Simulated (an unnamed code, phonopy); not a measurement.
# KI: free energy at 0 K against volume, fitted and tested on a withheld row

System: KI, 1 K and 1 I in the cell, space group Fm-3m. From the study “How KI (Fm-3m) expands on warming”.

Method: DFT LDA, scalar-relativistic, plane waves, PAW (unnamed code). The cutoff lies under the value recommended for these files.

The table, with one value held back:

```
volume (Å³/atom)  free energy at 0 K (meV/atom)
          39.572                           0.97
          40.169                              ?
          41.047                           2.55
          41.805                           5.15
          42.577                           8.79
```

Q: What free energy at 0 K should the row at volume = 40.169 Å³/atom hold? Fit a suitable law to the other rows.

**Law.** Energy against volume follows the Birch–Murnaghan form, which is a polynomial in the Eulerian strain: second order (which fixes B′ at 4), a parabola in t = (V/41.047)^(−2/3) − 1. In symbols, E = c0 + c1 t + c2 t², with free energy at 0 K in meV/atom.

**Fit.** Least squares on 4 rows gives c0 = 2.5678, c1 = -162.855 and c2 = 3969.73.

```
volume (Å³/atom)          t  computed    fit  computed − fit
          39.572   0.024697      0.97  0.967           0.003
          41.047          0      2.55  2.568          -0.018
          41.805  -0.012125      5.15  5.126           0.024
          42.577  -0.024102      8.79  8.799          -0.009
```

The slope vanishes at t = 0.02051, so the minimum lies at V = 41.047 × (1 + t)^(−3/2) = 39.82 Å³/atom. There B = V d²E/dV² = (4/9)(1 + t)² (d²E/dt²) / V = 14.8 GPa.

**Prediction.** At volume = 40.169 Å³/atom, t = 0.014519, so the law predicts 1.040 meV/atom. The computed value is 0.97 meV/atom, 0.070 below the prediction. The row lies between fitted rows, so this is an interpolation.

Measured cost of this study's runs, whether or not they are used above (unnamed code, LDA, KI, 2 atoms), all on 4 threads of Intel Xeon Platinum 8488C (Sapphire Rapids), shared host:

| run | k-mesh | cutoff | q-mesh | runs | wall time |
| --- | --- | --- | --- | --- | --- |
| SCF | 4×4×4 | 420 eV | – | 1 | 0.34 s |
| cell relaxation | 6×6×6 | 420 eV | – | 2 | 0.84 to 1.9 s each |
| cell relaxation | 8×8×8 | 420 eV | – | 1 | 2 s |
| DFPT phonons and thermal expansion | 8×8×8 | 487.2 eV | 1×1×1 | 1 | 56 s |
| DFPT phonons and thermal expansion | 4×4×4 | 487.2 eV | 4×4×4 | 1 | 3.1 min |
| cell relaxation | 8×8×8 | 320 eV | – | 1 | 0.82 s |
| DFPT phonons and thermal expansion | 8×8×8 | 320 eV | 4×4×4 | 1 | 8.1 min |
| finite-displacement phonons and thermal expansion | 8×8×8 | 487.2 eV | 2×2×2 | 1 | 2.4 min |

[Logs are printed without paths, hosts, clocks, repeated set-up lines and the standing remarks that a program may print on its own settings, such as how far it seeks lower states.]

[Hosts, paths, dates, database ids (printed as entryN), source tags and the programs' standing remarks are cut or masked in the printed files.]

[A step with changed settings may run another functional than the one named; its input shows which.]
